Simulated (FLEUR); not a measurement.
# Collinear magnetic orders of CaNi5 with FLEUR

Wanted: the moments of CaNi5 and the energy of each order that was tried.

Program: FLEUR MaX-R8.1. Level of theory: PBE; all-electron FLAPW, Dirac cores, scalar-relativistic bands. Results are calculated unless marked as measured.

## Step 1: Starting point

The structure is hexagonal, space group P6/mmm (No. 191). The conventional cell has a = 4.875 Å, b = 4.875 Å, c = 3.895 Å, α = 90.00°, β = 90.00°, γ = 120.00°. Nearest to Ca lie 18 Ni at 2.81 to 3.12 Å. Ni has 8 Ni at 2.40 to 2.44 Å and 4 Ca at 3.12 Å nearest. Ni has 9 Ni at 2.40 to 2.81 Å and 3 Ca at 2.81 Å nearest. Farther neighbours are not listed.

Structure file:

```
Ca Ni
1.0
     4.87494    0.00000    0.00000
    -2.43747    4.22182    0.00000
     0.00000    0.00000    3.89507
Ca Ni
1 5
Direct
  0.00000 0.00000 0.00000
  0.50000 0.00000 0.50000
  0.50000 0.50000 0.50000
  0.00000 0.50000 0.50000
  0.33333 0.66667 0.00000
  0.66667 0.33333 0.00000
```

The cell comes from a database of computed structures and need not be the stable phase.

## Step 2: Order 1, typed as ferro +++++

The parallel start comes first: it shows whether parallel moments hold.

inpgen writes inp.xml from crystal.txt; cutoffs, mixing, functional, smearing and local orbitals are then set in the file. The k list default-1 (kpts.xml, not shown) is a Γ-centred 8×8×8 mesh; where the ranks do not divide the number of points, some are split in two of half the weight.

File inp.xml:

```
<?xml version="1.0" encoding="UTF-8" standalone="no"?>
<fleurInput fleurInputVersion="0.39">
   <comment>
      CaNi5
   </comment>
   <calculationSetup>
      <cutoffs Kmax="3.71" Gmax="11.1" GmaxXC="11.1" numbands="0"/>
      <scfLoop itmax="90" minDistance="0.00002" maxIterBroyd="15" imix="Anderson" alpha="0.05" precondParam="0.0" spinf="2.0" sdNocoIR="T"/>
      <coreElectrons ctail="T" frcor="F" kcrel="0" coretail_lmax="0"/>
      <xcFunctional name="pbe" relativisticCorrections="F"/>
      <magnetism jspins="2"/>
      <soc l_soc="F" theta="0.0" phi="0.0" spav="F"/>
      <expertModes spex="0" secvar="F"/>
      <geometryOptimization l_f="F" forcealpha="1.0" forcemix="BFGS" epsdisp="0.00001" epsforce="0.00001"/>
      <ldaU l_linMix="F" mixParam="0.05" spinf="1.0"/>
   </calculationSetup>
   <cell>
      <bzIntegration valenceElectrons="100.0" mode="hist" fermiSmearingEnergy="0.00293995">
         <kPointListSelection listName="default-1"/>
         <xi:include xmlns:xi="http://www.w3.org/2001/XInclude" href="kpts.xml"> </xi:include>
      </bzIntegration>
      <xi:include xmlns:xi="http://www.w3.org/2001/XInclude" href="sym.xml"> </xi:include>
      <bulkLattice scale="1.0">
         <bravaisMatrix>
            <row-1>    9.2122926460208294     0.0000000000377945     0.0000000000000000</row-1>
            <row-2>   -4.6061463230387609     7.9780794585205603     0.0000000000000000</row-2>
            <row-3>    0.0000000000000000     0.0000000000000000     7.3606117188989497</row-3>
         </bravaisMatrix>
      </bulkLattice>
   </cell>
   <atomSpecies>
      <species name="Calcium (Ca)" element="Ca" atomicNumber="20">
         <mtSphere radius="2.8" gridPoints="925" logIncrement="0.013"/>
         <atomicCutoffs lmax="10" lnonsphr="8"/>
         <electronConfig flipSpins="F">
            <coreConfig>(1s1/2) (2s1/2) (2p1/2) (2p3/2)</coreConfig>
            <valenceConfig>(3s1/2) (3p1/2) (3p3/2) (4s1/2)</valenceConfig>
         </electronConfig>
         <energyParameters s="4" p="4" d="3" f="4"/>
         <lo type="SCLO" l="0" n="3" eDeriv="0"/>
         <lo type="SCLO" l="1" n="3" eDeriv="0"/>
      </species>
      <species name="Nickel (Ni1.001" element="Ni" atomicNumber="28">
         <mtSphere radius="2.21" gridPoints="731" logIncrement="0.017"/>
         <atomicCutoffs lmax="8" lnonsphr="6"/>
         <electronConfig flipSpins="F">
            <coreConfig>(1s1/2) (2s1/2) (2p1/2) (2p3/2)</coreConfig>
            <valenceConfig>(3s1/2) (3p1/2) (3p3/2) (4s1/2) (3d3/2) (3d5/2)</valenceConfig>
            <stateOccupation state="(3d3/2)" spinUp="1.6" spinDown="1.6"/>
            <stateOccupation state="(3d5/2)" spinUp="2.9005" spinDown="1.8995"/>
         </electronConfig>
         <energyParameters s="4" p="4" d="3" f="4"/>
         <lo type="SCLO" l="0" n="3" eDeriv="0"/>
         <lo type="SCLO" l="1" n="3" eDeriv="0"/>
      </species>
   </atomSpecies>
   <atomGroups>
      <atomGroup species="Calcium (Ca)">
         <relPos label="                   1">.0000000000 .0000000000 .0000000000</relPos>
         <force calculate="T" relaxXYZ="TTT"/>
      </atomGroup>
      <atomGroup species="Nickel (Ni1.001">
         <relPos label="                   2">1.000/2.000 .0000000000 1.000/2.000</relPos>
         <relPos label="                   3">1.000/2.000 1.000/2.000 1.000/2.000</relPos>
         <relPos label="                   4">.0000000000 1.000/2.000 1.000/2.000</relPos>
         <force calculate="T" relaxXYZ="TTT"/>
      </atomGroup>
      <atomGroup species="Nickel (Ni1.001">
         <relPos label="                   5">1.000/3.000 -1.000/3.000 .0000000000</relPos>
         <relPos label="                   6">-1.000/3.000 1.000/3.000 .0000000000</relPos>
         <force calculate="T" relaxXYZ="TTT"/>
      </atomGroup>
   </atomGroups>
   <output dos="F" band="F" slice="F">
      <bandDOS minEnergy="-.5*Htr" maxEnergy="0.5*Htr" sigma="0.015" storeEVData="T"/>
      <plotting iplot="0" polar="F">
         <plot TwoD="T" vec1="  1.0  0.0  0.0" vec2="  0.0  1.0  0.0" vec3="  0.0  0.0  1.0" zero="  0.0  0.0  0.0" file="plot"/>
      </plotting>
      <moessbauerParams electricFieldGradient="F" isomerShift="F" coreHyperfine="F" valenceHyperfine="F"/>
   </output>
</fleurInput>
```

File crystal.txt:

```
CaNi5
&input film=F cartesian=F /
4.87493532851  0.00000000002  0.00000000000
-2.43746766427  4.22181783628  0.00000000000
0.00000000000  0.00000000000  3.89506798000
1.8897261246
1.0 1.0 1.0

6
20 0.00000000000  0.00000000000  0.00000000000
28 0.50000000000  0.00000000000  0.50000000000 : 1.001
28 0.50000000000  0.50000000000  0.50000000000 : 1.001
28 0.00000000000  0.50000000000  0.50000000000 : 1.001
28 0.33333333333  0.66666666667  0.00000000000 : 1.001
28 0.66666666667  0.33333333333  0.00000000000 : 1.001

&kpt div1=8 div2=8 div3=8 gamma=T /
```

On the command line:

```sh
$ OMP_NUM_THREADS=1 inpgen -f crystal.txt > inpgen.log  # inp.xml is then edited as shown
$ OMP_NUM_THREADS=1 mpirun -n 4 fleur_MPI > fleur.log
```

Output:

```text
Welcome to FLEUR        (www.flapw.de)
      MaX-Release 8.1          (www.max-centre.eu)

 ========== k-point set info ==========
 Selected k-point list: default-1
 k-point list type: mesh
 0 x 0 x 0
 Number of k points: 52

 ------------Calculation Setup---------------------------
 Number of MPI-tasks      :            4
 Number of PE/node        :            4
 Number of OMP-threads    :            1
 k-points in parallel     :            4
 pe's per k-point         :            1
 No of k-point loops      :           13
 Eigenvalue solver        :       lapack
 Number of basis functions:          524
 Approximate size of matrices (H+S) per k-point:         0.004 GB
 --------------------------------------------------------
 Iteration:     1   Distance:      15.07055512 me/bohr^3
 Iteration:     2   Distance:      13.68498297 me/bohr^3
 Iteration:     3   Distance:      10.84231543 me/bohr^3
 Iteration:     4   Distance:       9.51649823 me/bohr^3
 Iteration:     5   Distance:       4.52771729 me/bohr^3
 Iteration:     6   Distance:       3.10681784 me/bohr^3
 Iteration:     7   Distance:       1.96999722 me/bohr^3
 Iteration:     8   Distance:       1.69191045 me/bohr^3
 Iteration:     9   Distance:       1.06173790 me/bohr^3
 Iteration:    10   Distance:       0.77275529 me/bohr^3
[... 15 iterations left out ...]
 Iteration:    26   Distance:       0.00158062 me/bohr^3
 Iteration:    27   Distance:       0.00056236 me/bohr^3
 Iteration:    28   Distance:       0.00057431 me/bohr^3
 Iteration:    29   Distance:       0.00023052 me/bohr^3
 Iteration:    30   Distance:       0.00024439 me/bohr^3
 Iteration:    31   Distance:       0.00024300 me/bohr^3
 Iteration:    32   Distance:       0.00015783 me/bohr^3
 Iteration:    33   Distance:       0.00006375 me/bohr^3
 Iteration:    34   Distance:       0.00002672 me/bohr^3
 Iteration:    35   Distance:       0.00001960 me/bohr^3

 ********************************************************************
 Run finished successfully
 Stop message:
   all done
 ********************************************************************

--- out.xml (last complete iteration) ---
<iteration numberForCurrentRun="   35" overallNumber="   35">
         [... left out ...]
         <bandgap value="0.0006440084" units="eV"/>
         <sumValenceSingleParticleEnergies value="-90.6931089156" units="Htr"/>
         <FermiEnergy value="0.2825279668" units="Htr"/>
         <valenceDensity>
            <mtCharges spin="1">
               <mtCharge atomType="1" total="4.4262877" s="1.0986080" p="3.0707278" d="0.2297990" f="0.0198800"/>
               <mtCharge atomType="2" total="8.6897063" s="1.2155905" p="3.1565592" d="4.3047781" f="0.0096394"/>
               <mtCharge atomType="3" total="8.6666697" s="1.2102302" p="3.1476092" d="4.2974552" f="0.0085757"/>
            </mtCharges>
            <mtCharges spin="2">
               <mtCharge atomType="1" total="4.4673168" s="1.1021735" p="3.0797818" d="0.2570209" f="0.0209841"/>
               <mtCharge atomType="2" total="8.2471780" s="1.2174909" p="3.1652309" d="3.8517648" f="0.0096596"/>
               <mtCharge atomType="3" total="8.2726458" s="1.2103865" p="3.1565301" d="3.8942904" f="0.0087444"/>
            </mtCharges>
            <spinDependentCharge spin="1" total="50.9673896" interstitial="3.1386437" mtSpheres="47.8287459"/>
            <spinDependentCharge spin="2" total="49.0326104" interstitial="3.2784681" mtSpheres="45.7541424"/>
            <totalCharge value="99.9999999999"/>
         </valenceDensity>
         [... left out ...]
         <allElectronCharges>
            <spinDependentCharge spin="1" total="80.9673896" interstitial="3.1386437" mtSpheres="77.8287459"/>
            <spinDependentCharge spin="2" total="79.0326104" interstitial="3.2784681" mtSpheres="75.7541424"/>
            <totalCharge value="159.9999999999"/>
         </allElectronCharges>
         <magneticMomentsInMTSpheres units="muBohr">
            <globalMagMoment atomType="1" vec="0.00000   0.00000  -0.04103"/>
            <localMagMoment atomType="1" vec="0.00000   0.00000  -0.04103"/>
            <globalMagMoment atomType="2" vec="0.00000   0.00000   0.44253"/>
            <localMagMoment atomType="2" vec="0.00000   0.00000   0.44253"/>
            <globalMagMoment atomType="3" vec="0.00000   0.00000   0.39402"/>
            <localMagMoment atomType="3" vec="0.00000   0.00000   0.39402"/>
         </magneticMomentsInMTSpheres>
         <moessbauerParams unitsHFF="kG" unitsIS="e/bohr^3" unitsEFG="Htr/bohr^2">
         </moessbauerParams>
         <totalEnergy value="    -8284.5710615993" units="Htr">
            <sumOfEigenvalues value="    -4759.5641721663">
               <coreElectrons value="-4668.8710632506"/>
               <valenceElectrons value="-90.6931089156"/>
            </sumOfEigenvalues>
            <densityCoulombPotentialIntegral value="-12710.9787092520"/>
            <densityEffectivePotentialIntegral value="-13170.9841079793"/>
            <chargeDenXCDenIntegral value="-354.2310974080"/>
            <FockExchangeEnergyValence value="0.0000000000"/>
            <FockExchangeEnergyCore value="0.0000000000"/>
            <atomTypeDependentContributions atomType="1">
               <electronNucleiInteractionDifferentMTs value="806.8876246000"/>
               <MadelungTerm value="-6.9471517760"/>
            </atomTypeDependentContributions>
            <atomTypeDependentContributions atomType="2">
               <electronNucleiInteractionDifferentMTs value="5471.9916757979"/>
               <MadelungTerm value="-31.3830824255"/>
            </atomTypeDependentContributions>
            <atomTypeDependentContributions atomType="3">
               <electronNucleiInteractionDifferentMTs value="3648.2560699894"/>
               <MadelungTerm value="-20.8049407895"/>
            </atomTypeDependentContributions>
            <tkbTimesEntropy value="0.0057839474"/>
            <freeEnergy value="-8284.5768455467"/>
            <extrapolationTo0K value="-8284.5739535730"/>
         </totalEnergy>
         <densityConvergence units="me/bohr^3">
            <chargeDensity spin="1" distance="0.0000126447"/>
            <chargeDensity spin="2" distance="0.0000081101"/>
            <overallChargeDensity distance="0.0000081993"/>
            <spinDensity distance="0.0000195984"/>
         </densityConvergence>
      </iteration>
```

The job ended after 85 s (4 MPI ranks of Intel Xeon 6975P-C (Granite Rapids), shared host; peak memory 0.37 GiB).

Spin moment in the muffin-tin sphere by atom:

| atom | spin moment in the muffin-tin sphere (μB) |
| --- | --- |
| Ca1 | -0.041 |
| Ni2 | 0.443 |
| Ni3 | 0.443 |
| Ni4 | 0.443 |
| Ni5 | 0.394 |
| Ni6 | 0.394 |

Numbers from this step:

- free energy: -225434.8204 eV
- program's band gap on this mesh (in a metal only a level spacing): 6.44e-4 eV
- magnetization: 1.935 μB
- final state: ferromagnetic

After 35 cycles the largest moment stands at 0.443 μB.

(Part 1 of 3 ends here.)

[Logs and program files are shortened in this print: banners, set-up blocks, solver, clock and traceback lines can be left out without a mark of their own.]

[Logs are printed without paths, hosts, clocks, repeated set-up lines and the standing remarks that a program may print on its own settings, such as how far it seeks lower states.]

[Hosts, paths, dates, database ids (printed as entryN), source tags and the programs' standing remarks are cut or masked in the printed files.]

[Where a cell is said to come from a database of computed structures, the database is the Materials Project.]
